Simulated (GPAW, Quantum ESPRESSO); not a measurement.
# In K ELNES/XANES of InTe (Fm-3m) from DFT, part 3 of 4

Do two independent programs agree on the In K edge of InTe (Fm-3m)? The same cell and functional are run with XSpectra and with GPAW.

Quantum ESPRESSO 7.5 and GPAW 26.7.0; core-hole supercells, plane-wave PAW LDA.

So far. Step 3 (Spectrum without a core hole, In atom 2 (Quantum …): Main maxima below 30 eV (height): 6.0 eV (1.12) and 27.3 eV (1.21). A K edge sees empty p states on the absorber. Step 7 (Spectrum with XCH, In atom 2 (Quantum ESPRESSO)): Main maxima below 30 eV (height): 3.3 eV (1.22) and 24.7 eV (1.00). 

### Step 8. The field without a hole (GPAW)

Level of this step: plane-wave PAW DFT, LDA, self-consistent field (GPAW).

The second program starts from its own ground state, on the same cell and functional.

scf.py reads:

```python
import numpy as np
from ase import Atoms
from ase.parallel import parprint, paropen
from gpaw import GPAW, PW, FermiDirac, Mixer, MixerDif, setup_paths
from gpaw.test import gen
setup_paths.insert(0, '.')
gen('In', name='nch1s', xcname='LDA', corehole=(1, 0, 0), write_xml=True)
from gpaw.mpi import world
world.barrier()

atoms = Atoms('TeIn',
    cell=[[0, 3.08, 3.08],
     [3.08, 0, 3.08],
     [3.08, 3.08, 0]],
    scaled_positions=[[0.5, 0.5, 0.5],
     [0, 0, 0]],
    pbc=True)
atoms.calc = calc = GPAW(legacy_gpaw=True, mode=PW(500), xc='LDA', setups={1: 'nch1s'},
    kpts={'size': (7, 7, 7), 'gamma': True}, occupations=FermiDirac(0.05),
    charge=0, mixer=Mixer(0.1, 5, 50), maxiter=150,
    convergence={'density': 0.0001}, txt='scf.txt')
energy = atoms.get_potential_energy() + calc.get_reference_energy()
ef = calc.get_fermi_level()
out = dict(energy=energy, fermi=ef, forces=atoms.get_forces().tolist())
parprint(f'all-electron energy {energy:.4f} eV, Fermi level {ef:.4f} eV')
ev = np.array([[calc.get_eigenvalues(k, s) for k in range(len(calc.get_ibz_k_points()))] for s in range(calc.get_number_of_spins())])
out['homo'], out['lumo'], out['counts'] = ev[ev < ef].max(), ev[ev > ef].min(), sorted(set((ev < ef).sum((0, 2)).tolist()))
out['filled'] = (ev[:, 0] < ef).sum(1).tolist()
import json
with paropen('out.json', 'w') as f:
    json.dump(out, f)
```

The run is started by

```sh
OMP_NUM_THREADS=1 mpirun -n 4 gpaw python scf.py
```

Numbers of over 12 decimals in the logs are rounded to 6 here.

The program printed:

```text
Input parameters:
  convergence: {density: 0.0001}
  kpts: {gamma: True,
         size: (7, 7, 7)}
  maxiter: 150
  mixer: {backend: pulay,
          beta: 0.1,
          method: separate,
          nmaxold: 5,
          weight: 50}
  mode: {ecut: 500.0,
         name: pw}
  occupations: {fixmagmom: False,
                name: fermi-dirac,
                width: 0.05}
  setups: {1: nch1s}

Initialize ...

[...]
*s    :     0.688594
5p(1) :    -0.099218     1.008179
*p    :     0.900782
4d(10):    -0.688051     0.308169
*d    :     0.311949
--------------------------------

Diagonalizing with gridspacing h=0.050

state   all-electron     PAW
-------------------------------
5s:      -0.311406    -0.312130
5p:      -0.099218    -0.099945
4d:      -0.688051    -0.689005
*f:                    0.063553
-------------------------------
all-electron energy -344479.6352 eV, Fermi level 6.2988 eV
[key lines of the parts left out:]
Converged after 14 iterations.
Dipole moment: (0.000000, -0.000000, -0.000000) |e|*Ang
Free energy:     -7.854732
Fermi level: 6.29880
```

The mesh shows no gap, so the system is treated as a metal and the core electron is put at the Fermi level (neutral cell).

### Step 9. Spectrum without a core hole, In atom 2 (GPAW)

This cheap baseline ignores the attraction of the hole: it shows the absorber's empty states as they are in the ground state. The data set with a hole of occupation 0 only carries the core orbital.

xas.py reads:

```python
import numpy as np
from ase import Atoms
from ase.parallel import parprint, paropen
from gpaw import GPAW, PW, FermiDirac, Mixer, MixerDif, setup_paths
from gpaw.test import gen
setup_paths.insert(0, '.')
gen('In', name='nch1s', xcname='LDA', corehole=(1, 0, 0), write_xml=True)
from gpaw.mpi import world
world.barrier()

atoms = Atoms('TeIn',
    cell=[[0, 3.08, 3.08],
     [3.08, 0, 3.08],
     [3.08, 3.08, 0]],
    scaled_positions=[[0.5, 0.5, 0.5],
     [0, 0, 0]],
    pbc=True)
atoms.calc = calc = GPAW(legacy_gpaw=True, mode=PW(500), xc='LDA', setups={1: 'nch1s'},
    kpts={'size': (10, 10, 10), 'gamma': True}, occupations=FermiDirac(0.1),
    charge=0, mixer=Mixer(0.1, 5, 50), maxiter=150,
    convergence={'density': 0.0001}, txt='scf.txt')
energy = atoms.get_potential_energy() + calc.get_reference_energy()
ef = calc.get_fermi_level()
out = dict(energy=energy, fermi=ef, forces=atoms.get_forces().tolist())
parprint(f'all-electron energy {energy:.4f} eV, Fermi level {ef:.4f} eV')
ev = np.array([[calc.get_eigenvalues(k, s) for k in range(len(calc.get_ibz_k_points()))] for s in range(calc.get_number_of_spins())])
out['homo'], out['lumo'], out['counts'] = ev[ev < ef].max(), ev[ev > ef].min(), sorted(set((ev < ef).sum((0, 2)).tolist()))
out['filled'] = (ev[:, 0] < ef).sum(1).tolist()

from ase.units import Ha
from gpaw.xas import dipole_matrix_elements
nb = int(calc.get_number_of_electrons() / 2) + 38
top = nb
nscf = calc.fixed_density(kpts={'size': (9, 9, 9), 'gamma': True},
    convergence={'eigenstates': 1.0}, txt='nscf.txt')
nscf.diagonalize_full_hamiltonian(nbands=nb)
cell = atoms.cell.array
ops = [cell.T @ U.T @ np.linalg.inv(cell.T) for U in nscf.wfs.kd.symmetry.op_scc]
E = np.arange(-25, 34, 0.1)
fwhm = np.interp(E, [4, 25], [7.91, 7.91])
Y, X, zero, highest = 0, 0, 1e9, 1e9
for spin in range(nscf.get_number_of_spins()):
    wfs = nscf.wfs
    A = dipole_matrix_elements(wfs.setups[1])
    eps = np.zeros((wfs.kd.nibzkpts, nb))
    d = np.zeros((3, A.shape[1], wfs.kd.nibzkpts, nb), complex)
    for kpt in wfs.kpt_u:
        if kpt.s == spin and 1 in kpt.P_ani:
            eps[kpt.k] = kpt.eps_n * Ha
            d[:, :, kpt.k] = (kpt.weight * wfs.nspins / 2) ** 0.5 * np.inner(A, kpt.P_ani[1])
    world.sum(eps)
    world.sum(d)
    T = np.einsum('amkn,bmkn->abkn', d, d.conj()).real
    T = sum(np.einsum('ai,ijkn,bj->abkn', R, T, R) for R in ops) / len(ops)
    empty = eps > ef
    zero, highest = min(zero, eps[empty].min()), min(highest, eps[:, top - 1].min())
    lines = [(eps, T, empty)] if spin == 0 else lines + [(eps, T, empty)]
for eps, T, empty in lines:
    f = np.einsum('aakn->akn', T).reshape(3, -1)
    x = eps.ravel() - zero
    w = np.interp(x, E, fwhm) / 2.35482
    g = np.exp(-0.5 * ((E[:, None] - x) / w) ** 2) / (w * (2 * np.pi) ** 0.5)
    Y = Y + (f * empty.ravel()) @ g.T
    X = X + (f * ~empty.ravel()) @ g.T
out.update(E=E.round(2).tolist(), xas=Y.tolist(), xes=X.tolist(), zero=zero, valid=highest - zero, nk=len(eps), nb=nb)
for i in range(0, len(E), 10):
    parprint(f'{E[i]:7.2f}', *(f'{v:10.3e}' for v in Y[:, i]))
import json
with paropen('out.json', 'w') as f:
    json.dump(out, f)
```

The run is started by

```sh
OMP_NUM_THREADS=1 mpirun -n 4 gpaw python xas.py
```

The program printed:

```text
Input parameters:
  convergence: {density: 0.0001}
  kpts: {gamma: True,
         size: (10, 10, 10)}
  maxiter: 150
  mixer: {backend: pulay,
          beta: 0.1,
          method: separate,
          nmaxold: 5,
          weight: 50}
  mode: {ecut: 500.0,
         name: pw}
  occupations: {fixmagmom: False,
                name: fermi-dirac,
                width: 0.1}
  setups: {1: nch1s}

Initialize ...

[...]
*d    :     0.311949
--------------------------------

Diagonalizing with gridspacing h=0.050

state   all-electron     PAW
-------------------------------
5s:      -0.311406    -0.312130
5p:      -0.099218    -0.099945
4d:      -0.688051    -0.689005
*f:                    0.063553
-------------------------------
all-electron energy -344479.6865 eV, Fermi level 6.3018 eV
[...]
32.00  1.360e-08  1.360e-08  1.360e-08
  33.00  1.179e-08  1.179e-08  1.179e-08
[key lines of the parts left out:]
Converged after 10 iterations.
Dipole moment: (-0.000000, -0.000000, -0.000000) |e|*Ang
Free energy:     -7.911514
Fermi level: 6.30185
```

The In K spectrum, In atom 2, no core hole (energy from the lowest empty level; intensity scaled to a mean of 1 over the first 20 eV):

| E (eV) | intensity |
| --- | --- |
| -2.00 | 0.30 |
| -1.25 | 0.40 |
| -0.50 | 0.52 |
| 0.25 | 0.66 |
| 1.00 | 0.80 |
| 1.75 | 0.93 |
| 2.50 | 1.06 |
| 3.25 | 1.16 |
| 4.00 | 1.23 |
| 4.75 | 1.28 |
| 5.50 | 1.29 |
| 6.25 | 1.28 |
| 7.00 | 1.25 |
| 7.75 | 1.20 |
| 8.50 | 1.14 |
| 9.25 | 1.08 |
| 10.00 | 1.03 |
| 10.75 | 0.98 |
| 11.50 | 0.94 |
| 12.25 | 0.91 |
| 13.00 | 0.88 |
| 13.75 | 0.86 |
| 14.50 | 0.85 |
| 15.25 | 0.85 |
| 16.00 | 0.85 |
| 16.75 | 0.85 |
| 17.50 | 0.86 |
| 18.25 | 0.87 |
| 19.00 | 0.88 |
| 19.75 | 0.90 |
| 20.50 | 0.92 |
| 21.25 | 0.95 |
| 22.00 | 0.97 |
| 22.75 | 1.00 |
| 23.50 | 1.03 |
| 24.25 | 1.05 |
| 25.00 | 1.07 |
| 25.75 | 1.07 |
| 26.50 | 1.07 |
| 27.25 | 1.05 |
| 28.00 | 1.02 |
| 28.75 | 0.98 |
| 29.50 | 0.93 |
| 30.25 | 0.88 |
| 31.00 | 0.81 |

Main maxima below 27 eV (height): 5.6 eV (1.29) and 25.8 eV (1.07). 

The same matrix elements for filled bands give the In K emission of In atom 2 (ground-state approximation; energy from the lowest empty level, largest value 1):

| E (eV) | emission |
| --- | --- |
| -24.00 | 0.00 |
| -23.25 | 0.00 |
| -22.50 | 0.00 |
| -21.75 | 0.00 |
| -21.00 | 0.00 |
| -20.25 | 0.00 |
| -19.50 | 0.00 |
| -18.75 | 0.00 |
| -18.00 | 0.01 |
| -17.25 | 0.01 |
| -16.50 | 0.02 |
| -15.75 | 0.02 |
| -15.00 | 0.03 |
| -14.25 | 0.04 |
| -13.50 | 0.05 |
| -12.75 | 0.07 |
| -12.00 | 0.09 |
| -11.25 | 0.11 |
| -10.50 | 0.15 |
| -9.75 | 0.20 |
| -9.00 | 0.27 |
| -8.25 | 0.35 |
| -7.50 | 0.45 |
| -6.75 | 0.57 |
| -6.00 | 0.69 |
| -5.25 | 0.80 |
| -4.50 | 0.90 |
| -3.75 | 0.97 |
| -3.00 | 1.00 |
| -2.25 | 0.99 |
| -1.50 | 0.94 |
| -0.75 | 0.85 |
| 0.00 | 0.74 |
| 0.75 | 0.61 |
| 1.50 | 0.49 |
| 2.25 | 0.37 |
| 3.00 | 0.27 |

Emission maxima: -2.8 eV (1.00).

### Step 10. Reference energy of the supercell (GPAW)

Total energies of two programs can't be mixed, so the cell and mesh of GPAW's hole run get a reference energy of their own.

scf.py: that of step 8 with these lines changed.

```diff
@@ -10,11 +10,17 @@
 
-atoms = Atoms('TeIn',
-    cell=[[0, 3.08, 3.08],
-     [3.08, 0, 3.08],
-     [3.08, 3.08, 0]],
+atoms = Atoms('Te4In4',
+    cell=[[0, -6.16, 0],
+     [-6.16, 0, 0],
+     [0, 0, -6.16]],
     scaled_positions=[[0.5, 0.5, 0.5],
-     [0, 0, 0]],
+     [0, 0.5, 0],
+     [0.5, 0, 0],
+     [0, 0, 0.5],
+     [0, 0, 0],
+     [0.5, 0, 0.5],
+     [0, 0.5, 0.5],
+     [0.5, 0.5, 0]],
     pbc=True)
-atoms.calc = calc = GPAW(legacy_gpaw=True, mode=PW(500), xc='LDA', setups={1: 'nch1s'},
-    kpts={'size': (7, 7, 7), 'gamma': True}, occupations=FermiDirac(0.05),
+atoms.calc = calc = GPAW(legacy_gpaw=True, mode=PW(500), xc='LDA', setups={4: 'nch1s'},
+    kpts={'size': (4, 4, 4), 'gamma': True}, occupations=FermiDirac(0.1),
     charge=0, mixer=Mixer(0.1, 5, 50), maxiter=150,
```

The run is started by

```sh
OMP_NUM_THREADS=1 mpirun -n 4 gpaw python scf.py
```

The program printed:

```text
Input parameters:
  convergence: {density: 0.0001}
  kpts: {gamma: True,
         size: (4, 4, 4)}
  maxiter: 150
  mixer: {backend: pulay,
          beta: 0.1,
          method: separate,
          nmaxold: 5,
          weight: 50}
  mode: {ecut: 500.0,
         name: pw}
  occupations: {fixmagmom: False,
                name: fermi-dirac,
                width: 0.1}
  setups: {4: nch1s}

Initialize ...

[...]
*s    :     0.688594
5p(1) :    -0.099218     1.008179
*p    :     0.900782
4d(10):    -0.688051     0.308169
*d    :     0.311949
--------------------------------

Diagonalizing with gridspacing h=0.050

state   all-electron     PAW
-------------------------------
5s:      -0.311406    -0.312130
5p:      -0.099218    -0.099945
4d:      -0.688051    -0.689005
*f:                    0.063553
-------------------------------
all-electron energy -1377918.6105 eV, Fermi level 6.4443 eV
[key lines of the parts left out:]
Converged after 16 iterations.
Dipole moment: (0.000000, 0.000000, -0.000000) |e|*Ang
Free energy:    -31.555296
Fermi level: 6.44425
```

Reference energy: -1377918.610 eV with the cores included.

[end of part 3 of 4]

[Banner, clock and machine lines of the logs are left out without a mark of their own.]

[Logs are printed without paths, hosts, clocks, repeated set-up lines and the standing remarks that a program may print on its own settings, such as how far it seeks lower states.]

[Hosts, paths, dates, database ids (printed as entryN), source tags and the programs' standing remarks are cut or masked in the printed files.]

[Lists of maxima count a maximum above −3 eV only where it reaches 4 % of the highest in the window and stands out from its surroundings by 2 % of it (1.5 % where it reaches 55 %); shoulders and weaker maxima are passed over, and of the rest the first, up to two pre-edge ones and the few strongest are named.]
